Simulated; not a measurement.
# One crystal, many levels of theory: InSe (P6_3/mmc), part 2 of 2

Aim: the gap of InSe (P6_3/mmc) at several levels of theory on one structure, with the time that each takes.

Density functionals, hybrids and G0W0, plane waves, PAW. Known limits of the many-body steps: finite bands, screening cutoff and k mesh; no spin-orbit coupling in G0W0; d shells not analysed; large ε∞ on the G0W0 mesh.

So far. Step 11 (G0W0@HSE06, 6×6×2 mesh, 457 empty bands, screening to …): Over 11 of 14 irreducible mesh points the G0W0 gap is 1.482 eV, direct, at k = Γ. The HSE06 gap of this run on the mesh is 1.125 eV. The two states that bound the G0W0 gap lie that far apart at the start, so the correction of the gap is 1.482 − 1.125 = +0.357 eV.

The database entry behind the starting cell differs from later determinations by our own check (c about 1.7 % long), so it need not match the best structure at ambient conditions.

In doubt: masses and optical values from hybrid runs of this build are listed as unsure (step 11), which bears on the screening that GW takes from such a start; the program warns that the response may not be converged on this k-mesh (in some of the runs), which bears on dielectric and field responses.

### Step 13. All levels together

Each gap is the least one over the points named; times are wall times on shared hosts, not benchmarks. A G0W0 time includes the run's own self-consistent start. Runs with listed points see these and the mesh alone, so an edge that moves elsewhere is missed. Rows marked * are further runs, not shown as steps, whose inputs differ from the G0W0 step on the same start in the columns given; solver thresholds can differ too. Rows marked ? have an edge level that the program doubts.

| level | mesh | files, cutoff | bands summed, screening | points | gap (eV) | valence top | conduction bottom | least direct gap (eV) | time |
| --- | --- | --- | --- | --- | --- | --- | --- | --- | --- |
| LDA | 6×6×2 | soft_1 PAW, 420 eV | - | mesh and listed points | 0.170 | Γ | Γ | 0.170 | 1.8 s |
| PBEsol | 6×6×2 | soft_1 PAW, 420 eV | - | mesh and listed points | 0.295 | Γ | Γ | 0.295 | 2 s |
| PBE | 6×6×2 | soft_1 PAW, 420 eV | - | mesh and path | 0.393 | Γ | Γ | 0.393 | 1.7 s |
| PBE+SOC | 6×6×2 | soft_1 PAW, 420 eV | - | mesh and listed points | 0.368 | Γ | Γ | 0.368 | 2.5 s |
| r2SCAN | 6×6×2 | soft_1 PAW, 500 eV | - | mesh and listed points | 0.817 | Γ | Γ | 0.817 | 2.4 s |
| HSE06 | 6×6×2 | soft_1 PAW, 420 eV | - | mesh and listed points | 1.125 | Γ | Γ | 1.125 | 14 s |
| PBE0 | 6×6×2 | soft_1 PAW, 420 eV | - | mesh and listed points | 1.709 | Γ | Γ | 1.709 | 12 s |
| DDH-PBE0 | 6×6×2 | soft_1 PAW, 420 eV | - | mesh and listed points | 0.976 | Γ | Γ | 0.976 | 14 min |
| G0W0@PBE*? | 6×6×2 | soft_1 PAW, 420 eV | 219, 45 eV | 11 of 14 irreducible mesh points | 1.151 | Γ | Γ | 1.151 | 11 s |
| G0W0@PBE*? | 6×6×2 | soft_1 PAW, 420 eV | 515, 90 eV | 11 of 14 irreducible mesh points | 0.980 | Γ | Γ | 0.980 | 17 s |
| G0W0@PBE? | 6×6×2 | soft_1 PAW, 420 eV | 1042, 150 eV | 11 of 14 irreducible mesh points | 1.157 | Γ | Γ | 1.157 | 59 s |
| G0W0@PBE* | 6×6×1 | soft_1 PAW, 420 eV | 515, 90 eV | 6 of 7 irreducible mesh points | 0.885 | Γ | Γ | 0.885 | 6.9 s |
| G0W0@HSE06 | 6×6×2 | soft_1 PAW, 420 eV | 515, 90 eV | 11 of 14 irreducible mesh points | 1.482 | Γ | Γ | 1.482 | 51 s |
| G0W0@LDA? | 6×6×2 | soft_1 PAW, 420 eV | 515, 90 eV | 11 of 14 irreducible mesh points | 0.945 | Γ | Γ | 0.945 | 20 s |

### Step 14. Results

| Quantity | Value |
| --- | --- |
| LDA, over mesh and listed points | 0.170 eV |
| PBEsol, over mesh and listed points | 0.295 eV |
| PBE, over mesh and path | 0.393 eV |
| PBE+SOC, over mesh and listed points | 0.368 eV |
| r2SCAN, over mesh and listed points | 0.817 eV |
| HSE06, over mesh and listed points | 1.125 eV |
| PBE0, over mesh and listed points | 1.709 eV |
| DDH-PBE0, over mesh and listed points | 0.976 eV |
| G0W0@PBE (1042 bands, 6×6×2), over 11 of 14 irreducible mesh points | 1.157 eV |
| G0W0@HSE06, over 11 of 14 irreducible mesh points | 1.482 eV |
| G0W0@LDA, over 11 of 14 irreducible mesh points | 0.945 eV |
| known limits | finite bands, screening cutoff and k mesh; no spin-orbit coupling in G0W0; d shells not analysed; large ε∞ on the G0W0 mesh |

What this shows: The rows run from 0.170 eV (LDA) to 1.709 eV (PBE0). They differ in mesh, plane-wave cutoff, bands and screening cutoff of G0W0 and the points over which the gap was sought as well as in level, so only pairs that share these are like for like. PBEsol against LDA: 0.295 − 0.170 = +0.125 eV, with the same mesh, files and cutoff, and both edges at the same k points. PBE+SOC against PBE: 0.368 − 0.393 = −0.025 eV, with the same mesh, set of files (read in its fully relativistic form for the spin-orbit run) and cutoff, and both edges at the same k points. The spin-orbit run sees mesh and listed points alone, so its gap is an upper bound: the coupling can move an edge off these points, and the change over the zone, its sign included where it is small, is not known. HSE06 against PBE: 1.125 − 0.393 = +0.732 eV, with the same mesh, files and cutoff, and both edges at the same k points. PBE0 against HSE06: 1.709 − 1.125 = +0.584 eV, with the same mesh, files and cutoff, and both edges at the same k points. DDH-PBE0 against PBE0: 0.976 − 1.709 = −0.733 eV, with the same mesh, files and cutoff, and both edges at the same k points. G0W0@HSE06 against G0W0@PBE with 515 bands: 1.482 − 0.980 = +0.502 eV, with the same mesh, files and cutoffs, and both edges at the same k points. The program doubts an edge level of G0W0@PBE with 515 bands (6×6×2, soft_1 PAW). G0W0@LDA against G0W0@HSE06 with 515 bands: 0.945 − 1.482 = −0.537 eV, with the same mesh, files and cutoffs, and both edges at the same k points. The program doubts an edge level of G0W0@LDA with 515 bands (6×6×2, soft_1 PAW). The dielectric-dependent hybrid took 0.117 of exact exchange, against 0.25 in PBE0. G0W0@PBE (1042 bands, 6×6×2) moves the gap of its own start on the mesh by 1.157 − 0.393 = +0.764 eV, between the same two levels. Both edges that PBE shows over mesh and path lie at k points where levels were corrected. Levels at other points were not corrected, so a lower G0W0 gap elsewhere in the zone is not ruled out. G0W0@HSE06 moves the gap of its own start on the mesh by 1.482 − 1.125 = +0.357 eV, between the same two levels. Both edges that HSE06 shows over mesh and listed points lie at k points where levels were corrected. Levels at other points were not corrected, so a lower G0W0 gap elsewhere in the zone is not ruled out. G0W0@LDA moves the gap of its own start on the mesh by 0.945 − 0.170 = +0.775 eV, between the same two levels. Both edges that LDA shows over mesh and listed points lie at k points where levels were corrected. Levels at other points were not corrected, so a lower G0W0 gap elsewhere in the zone is not ruled out. What spin-orbit coupling does to the G0W0 levels was not computed, so no sum with the G0W0 gap is formed. For G0W0@PBE: from 219 bands and 45 eV to 1042 bands and 150 eV the gap moves by 1.157 − 1.151 = +0.006 eV (rung by rung 1.151, 0.980, 1.157 eV); bands and screening cutoff rise together, so their parts are not told apart. An edge row is in doubt in the runs with 219, 515 and 1042 bands, so no limit is drawn and it is not known. The other G0W0 rows are shown at one basis each (515 bands), so their distance from the limit is not known here. With the 6×6×1 mesh in place of the 6×6×2 mesh and all else as in the G0W0@PBE row with 515 bands, the gap differs by 0.885 − 0.980 = −0.095 eV, and that of the start by 0.391 − 0.393 = −0.002 eV. The program doubts an edge level of G0W0@PBE with 515 bands (6×6×2, soft_1 PAW). For G0W0@PBE (1042 bands, 6×6×2): the program marks 7 of the 44 corrected levels as in doubt (energies apart, Σc rises), among them the valence top. For G0W0@LDA: the program marks 26 of the 44 corrected levels as in doubt (Σc rises, energies apart), among them the conduction bottom. The G0W0 runs are scalar-relativistic. One-shot GW is known to converge slowly in bands for compounds with shallow d shells. The cell holds In; the filling of the d shell and its place against the gap were not analysed here. The largest eigenvalue of the RPA ε∞ is large: 29 in G0W0@PBE (6×6×2, 1042 bands), 278 in G0W0@LDA (6×6×2, 515 bands), 29 in G0W0@PBE (6×6×2, 219 bands), 29 in G0W0@PBE (6×6×2, 515 bands) and 52 in G0W0@PBE (6×6×1, 515 bands). A perturbation-theory run of this series on PBE, not shown as a step (6×6×2 (response on 1536 points) mesh, soft_1 PAW), gives 8.2 and 9.3 (stated error 0.1), so a mesh with so large a value overstates the long-range screening, which bears on the G0W0 gap by an amount not known here. G0W0@PBE runs of this series with other atomic data on the same mesh, not shown as steps, give 0.983 eV (hard PAW, 710 eV, 531 bands, screening to 90 eV; the table's row with the same empty bands and screening cutoff has 0.980 eV); where bands and cutoffs differ too, the part of the files is not isolated. The program doubts an edge level of G0W0@PBE with 531 bands (6×6×2, hard PAW).

Wall times in the study that this comes from, which may hold more runs than are used here (InSe, 8 atoms), all on 1 × NVIDIA GB200 (shared by up to 2 runs) with 24 threads of Arm Neoverse V2, shared host:

| run | level | k-mesh | cutoff | empty bands | screening cutoff | frequencies | runs | wall time |
| --- | --- | --- | --- | --- | --- | --- | --- | --- |
| SCF and bands | PBE | 6×6×2 | 420 eV | – | – | – | 1 | 1.7 s |
| G0W0 | PBE | 6×6×1 to 6×6×2 | 420 eV to 710 eV | 161 to 984 | 45 eV to 150 eV | contour deformation | 5 | 6.9 to 59 s each |
| SCF and bands | HSE06 | 6×6×2 | 420 eV | – | – | – | 1 | 14 s |
| SCF and bands | r2SCAN | 6×6×2 | 500 eV | – | – | – | 1 | 2.4 s |
| SCF and bands | PBE, spin-orbit | 6×6×2 | 420 eV | – | – | – | 1 | 2.5 s |
| G0W0 | HSE06 | 6×6×2 | 420 eV | 457 | 90 eV | contour deformation | 1 | 51 s |
| dielectric response | PBE | 6×6×2 | 420 eV | – | – | – | 1 | 23 s |
| SCF and bands | PBE0 | 6×6×2 | 420 eV | – | – | – | 1 | 12 s |
| SCF and bands | LDA | 6×6×2 | 420 eV | – | – | – | 1 | 1.8 s |
| SCF and bands | PBEsol | 6×6×2 | 420 eV | – | – | – | 1 | 2 s |
| G0W0 | LDA | 6×6×2 | 420 eV | 457 | 90 eV | contour deformation | 1 | 20 s |
| SCF and bands | dielectric-dependent PBE0 | 6×6×2 | 420 eV | – | – | – | 1 | 14 min |

[Runs of the session that timed out or met a known fault of the program may be left out.]

[Cells called generated may have been cut or substituted from an entry of the Crystallography Open Database or the Materials Project.]

[Hosts, paths, dates, database ids (printed as entryN), source tags and the programs' standing remarks are cut or masked in the printed files.]

[Where an RPA ε∞ is given, it is that of the G0W0 mesh and is not shown converged in it. Names of k-points follow the symmetry that the program found, which can be lower than the space group named. Band edges on a path are those of the sampled points; other points can move an edge, and change direct to indirect where valleys lie close.]

[Hybrid gaps are those of their k-mesh and are not shown converged in it.]
